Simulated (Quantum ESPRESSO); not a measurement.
# Monolayer T-PtSe2: surface electronic structure, part 3 of 3

How far below the vacuum do the levels of monolayer T-PtSe2 lie, and where along the normal do they sit?

What experiments report for this system:
- Band energy, valence band maximum of the first layer, energy below the Fermi level: 1.47 eV (scanning tunnelling spectroscopy; MBE-grown first layer on HOPG; 77 K; Relative to the Fermi level, which depends on substrate and doping; not an intrinsic band energy). “Precise Layer-Dependent Electronic Structure of MBE-Grown PtSe2”, 2021, arxiv:2105.03334.
- Work function, average local work function of 1T domains: 4.94 eV (STM I(z) spectroscopy; 1T domains in patterned 1H/1T monolayer on Pt(111); Local work function from STM I(z) spectra, averaged over 1T domains of a patterned 1H/1T film on Pt(111), not a free-standing monolayer.). “Intrinsically patterned two-dimensional materials for selective adsorption of molecules and nanoclusters”, 2020, arxiv:2004.02433.
- Band energy, conduction band minimum above the Fermi level, 1 ML: 0.24 eV (scanning tunnelling spectroscopy; MBE-grown monolayer islands on bilayer graphene; relative to Fermi level, set by substrate work function and charge transfer from graphene; average over islands). “Atomic-layer controlled THz Spintronic emission from Epitaxially grown Two dimensional PtSe2/ferromagnet heterostructures”, 2023, arxiv:2305.06895.

Quantum ESPRESSO 7.5; DFT, PBE, plane waves, ultrasoft GBRV pseudopotentials, scalar-relativistic (the session's first sound run).

So far, ionisation potential, upper face (eV): step 7 (planar potential and vacuum level) 5.70; step 10 (with spin–orbit coupling: planar potential) 5.51; step 13 (with LDA: planar potential) 5.94.

**14. With LDA**

File bands.in:

```
&control
  calculation = 'bands'
  prefix = 'pes'
  outdir = './tmp'
  pseudo_dir = './pp'
  verbosity = 'high'
/
&system
  ibrav = 0
  nat = 3
  ntyp = 2
  ecutwfc = 40.0
  ecutrho = 200.0
  occupations = 'smearing'
  nbnd = 22
  smearing = 'fd'
  degauss = 0.00147
/
&electrons
  conv_thr = 3e-09
  mixing_beta = 0.3
  electron_maxstep = 120
  mixing_mode = 'local-TF'
  diago_full_acc = .true.
/
ATOMIC_SPECIES
Se 78.9710 se_lda_v1.uspp.F.UPF
Pt 195.0840 pt_lda_v1.4.uspp.F.UPF
CELL_PARAMETERS angstrom
 3.723999940 0.000000000 0.000000000
 -1.861999970 3.225077040 0.000000000
 0.000000000 0.000000000 17.531001550
ATOMIC_POSITIONS crystal
Se 0.333333330 0.666666670 0.574849780
Pt 0.000000000 0.000000000 0.500000000
Se 0.666666670 0.333333330 0.425150220
K_POINTS crystal
48
 0.33333333 0.33333333 0.00000000 1
 0.31666667 0.31666667 0.00000000 1
 0.30000000 0.30000000 0.00000000 1
 0.28333333 0.28333333 0.00000000 1
 0.26666667 0.26666667 0.00000000 1
 0.25000000 0.25000000 0.00000000 1
 ! [... 40 more points ...]
 0.36666667 0.26666667 0.00000000 1
 0.35000000 0.30000000 0.00000000 1
```

The run is started by

```console
OMP_NUM_THREADS=1 mpirun -n 8 pw.x -nk 8 -in bands.in > bands.out
```

Elapsed: 25 s, on 8 MPI ranks of Arm Neoverse V2, shared host; 3.3 min of CPU time.

A(k,E), total over k along the path and E. Zero: valence-band maximum.

Ten even steps from '0' (0.04 eV⁻¹) to '9' (3.84 eV⁻¹), each cell a mean:
```
000000000023332000012333310000
000000000000100000000000000000
000000000000100000000000000000
000000000135663211111222100000
012221013341013222223444553210
653234653310000210123100013556
112221111000000023310000000011
000000000000000000000000000000
000012234555555543100000000000
112332477655455678742000000011
652125410012321001355421135666
123452000133233200024456642211
345543333210001233224689754433
442111111134543211234444554444
432111136653334553332111134344
445666642000000023333345666544
113444321100000012433443323421
765456778776667787765333333467
443332223345554332232100001234
000000000000000000001332233200
000000000000000000000001100000
000000000000000000000000000000
```
Columns: k along the path (Å⁻¹) from 0 to 2.66; rows upwards: E (eV) from -7.25 to 4.80.

Peaks of A(k,E) at the labelled points: for each region the eleven nearest the zero at most, each over 6 % of that point's highest, and the highest may be left out; weight and spread sum the levels within three half widths or 0.3 eV, so near peaks share levels. Peaks of the spectral function, the first 40 of 66 rows:

```
point  weight on  E (eV)  A (1/eV)  weight near the peak  rms spread of levels (eV)
    K      total   -5.27      2.68                     3                      0.193
    K      total   -4.89     4.564                     3                      0.193
    K      total   -3.45     4.395                     2                          0
    K      total   -2.47     2.942                     2                      0.118
    K      total   -2.29     2.924                     2                      0.118
    K      total   -0.95     4.329                     2                          0
    K      total    1.75     4.271                     2                          0
    K        top   -5.29     0.108                  0.11                      0.197
    K        top   -4.89     0.164                  0.11                      0.197
    K        top   -3.45     0.438                 0.203                          0
    K        top   -2.27     0.218                   0.1                      0.053
    K        top   -0.95     0.391                 0.181                          0
    K        top    1.75     0.547                 0.257                          0
    K     middle   -5.27     2.154                 2.465                      0.191
    K     middle   -4.89     3.789                 2.465                      0.191
    K     middle   -3.45     3.143                 1.423                          0
    K     middle   -2.49     2.559                 1.564                      0.115
    K     middle   -0.95     3.252                 1.503                          0
    K     middle    1.75     2.693                  1.26                          0
    Γ      total   -5.09     6.379                     3                      0.007
    Γ      total   -2.83     4.318                     2                          0
    Γ      total   -1.23     2.365                     1                          0
    Γ      total   -0.63     2.503                     1                          0
    Γ      total   -0.01     4.417                     2                          0
    Γ      total    2.97     4.295                     2                          0
    Γ      total    4.45     2.303                     1                          0
    Γ        top   -5.09     0.341                  0.16                      0.005
    Γ        top   -1.23     0.263                 0.107                          0
    Γ        top   -0.65     0.524                 0.233                          0
    Γ        top   -0.01     0.333                 0.142                          0
    Γ        top    2.97     0.379                 0.174                          0
    Γ        top    4.45     0.606                 0.274                          0
    Γ     middle   -5.09      5.25                  2.47                      0.007
    Γ     middle   -2.83     4.223                 1.966                          0
    Γ     middle   -1.23     1.656                 0.711                          0
    Γ     middle   -0.63      1.26                 0.469                          0
    Γ     middle   -0.01     2.877                  1.31                          0
    Γ     middle    2.97     2.696                 1.261                          0
    Γ     middle    4.45     0.774                 0.328                          0
    M      total   -6.11     2.176                     1                          0
```

Levels are drawn here with a half width of 0.15 eV, so heights of A(k,E) don't compare between steps with other widths.

**15. Constant-energy maps: self-consistent run**

This step: DFT, PBE, plane waves, ultrasoft GBRV pseudopotentials, scalar-relativistic (Quantum ESPRESSO 7.5).

Analysers record intensity over the zone at fixed energy, so the same weights are taken on a square grid of wave vectors.

File scf.in:

```
&control
  calculation = 'scf'
  prefix = 'pes'
  outdir = './tmp'
  pseudo_dir = './pp'
  tprnfor = .true.
/
&system
  ibrav = 0
  nat = 3
  ntyp = 2
  ecutwfc = 40.0
  ecutrho = 200.0
  occupations = 'smearing'
  nbnd = 22
  smearing = 'fd'
  degauss = 0.00147
/
&electrons
  conv_thr = 3e-09
  mixing_beta = 0.3
  electron_maxstep = 120
  mixing_mode = 'local-TF'
/
ATOMIC_SPECIES
Se 78.9710 se_pbe_v1.uspp.F.UPF
Pt 195.0840 pt_pbe_v1.4.uspp.F.UPF
CELL_PARAMETERS angstrom
 3.723999940 0.000000000 0.000000000
 -1.861999970 3.225077040 0.000000000
 0.000000000 0.000000000 17.531001550
ATOMIC_POSITIONS crystal
Se 0.333333330 0.666666670 0.574849780
Pt 0.000000000 0.000000000 0.500000000
Se 0.666666670 0.333333330 0.425150220
K_POINTS automatic
12 12 1 0 0 0
```

The run is started by

```console
OMP_NUM_THREADS=1 mpirun -n 8 pw.x -nk 8 -in scf.in > scf.out
```

It took 14 s on 8 MPI ranks.

Numbers from this step:

```
free energy       : -4054.3040 eV
Fermi energy      : -0.2835 eV
gap on the k-mesh : 1.396 eV
```

**16. Maps in the surface zone**

File bands.in:

```
&control
  calculation = 'bands'
  prefix = 'pes'
  outdir = './tmp'
  pseudo_dir = './pp'
  verbosity = 'high'
/
&system
  ibrav = 0
  nat = 3
  ntyp = 2
  ecutwfc = 40.0
  ecutrho = 200.0
  occupations = 'smearing'
  nbnd = 22
  smearing = 'fd'
  degauss = 0.00147
/
&electrons
  conv_thr = 3e-09
  mixing_beta = 0.3
  electron_maxstep = 120
  mixing_mode = 'local-TF'
  diago_full_acc = .true.
/
ATOMIC_SPECIES
Se 78.9710 se_pbe_v1.uspp.F.UPF
Pt 195.0840 pt_pbe_v1.4.uspp.F.UPF
CELL_PARAMETERS angstrom
 3.723999940 0.000000000 0.000000000
 -1.861999970 3.225077040 0.000000000
 0.000000000 0.000000000 17.531001550
ATOMIC_POSITIONS crystal
Se 0.333333330 0.666666670 0.574849780
Pt 0.000000000 0.000000000 0.500000000
Se 0.666666670 0.333333330 0.425150220
K_POINTS crystal
83
 0.28402690 -0.26206410 0.00000000 1
 0.37352350 -0.30681240 0.00000000 1
 0.46302010 -0.35156070 0.00000000 1
 -0.44748320 -0.39630900 0.00000000 1
 -0.35798660 -0.44105740 0.00000000 1
 -0.26848990 -0.48580570 0.00000000 1
 ! [... 75 more points ...]
 -0.08949660 0.04474830 0.00000000 1
 0.00000000 0.00000000 0.00000000 1
```

The run is started by

```console
OMP_NUM_THREADS=1 mpirun -n 8 pw.x -nk 8 -in bands.in > bands.out
```

Elapsed: 41 s, on 8 MPI ranks; 5.4 min of CPU time.

A(k, E = -0.30 eV), top over kx and ky. Zero: valence-band maximum; centre [0, 0, 0]; axes [1, 0, 0], [0, 1, 0].

Ten even steps from '0' (0.007 eV⁻¹) to '9' (0.708 eV⁻¹):
```
81000110001100018
22300000000000322
21400000000000412
72000010001000027
40000526262500004
40000613731600004
10000887978800001
00015486268451000
00051492129415000
00015486268451000
10000887978800001
40000613731600004
40000526262500004
72000010001000027
21400000000000412
22300000000000322
81000110001100018
```
Columns: kx (Å⁻¹) from -1.21 to 1.21; rows upwards: ky (Å⁻¹) from -1.21 to 1.21.

A(k, E = -0.80 eV), top over kx and ky. Zero: valence-band maximum; centre [0, 0, 0]; axes [1, 0, 0], [0, 1, 0].

Ten even steps from '_' (0.022 eV⁻¹) to '@' (0.528 eV⁻¹):
```
**..==::++____..@@..____++::==..**
..::__..--++**______**++--..__::..
..::__..--++++______++++--..__::..
++..::--++____::**::____++--::..++
--@@____++____++::++____++____@@--
__**____##::##______##::##____**__
__++__==--++__________++--==__++__
..==--__==..____..____..==__--==..
--==____**____..--..____**____==--
..==--__==..____..____..==__--==..
__++__==--++__________++--==__++__
__**____##::##______##::##____**__
--@@____++____++::++____++____@@--
++..::--++____::**::____++--::..++
..::__..--++++______++++--..__::..
..::__..--++**______**++--..__::..
**..==::++____..@@..____++::==..**
```
Columns: kx (Å⁻¹) from -1.21 to 1.21; rows upwards: ky (Å⁻¹) from -1.21 to 1.21.

Levels are drawn here with a half width of 0.1 eV, so heights of A(k,E) don't compare between steps with other widths.

In the map at -0.30 eV the intensity peaks 0.30 Å⁻¹ from the map's centre (the map runs past the first zone), and 31 % of the points pass 30 % of that peak; the grid step of 0.15 Å⁻¹ is coarse against sharp contours.

**17. Outcome**

* ionisation potential: 5.70 eV
* electron affinity (Kohn–Sham): 4.32 eV

In words: The valence top of monolayer T-PtSe2 lies 5.70 eV below the vacuum and the lowest empty level 4.32 eV without spin–orbit coupling (5.51 and 4.31 eV with it). The gap on the path is indirect, from a point between K and Γ to a point between Γ and M; with spin–orbit coupling it is indirect, from Γ to a point between Γ and M, 1.20 eV. No difference from the measured values is worked out, since they weren't matched one to one with these outputs. The in-plane lattice is the parent's, not this functional's own, and band edges are sensitive to such strain. Where the k-mesh misses a band edge that the path finds, ionisation potential and affinity are moved to the path's edges (steps: bands potential, soc potential and lda potential). The affinity uses the Kohn–Sham gap, which is too small, so the true affinity is lower and the true ionisation potential usually higher.

[Logs are printed without paths, hosts, clocks, repeated set-up lines and the standing remarks that a program may print on its own settings, such as how far it seeks lower states.]

[Hosts, paths, dates, database ids (printed as entryN), source tags and the programs' standing remarks are cut or masked in the printed files.]

[Maps of the electrostatic potential energy from the unnamed code leave out the sawtooth potential of an applied field or a dipole correction, so their vacuum need not be flat; work functions include it.]
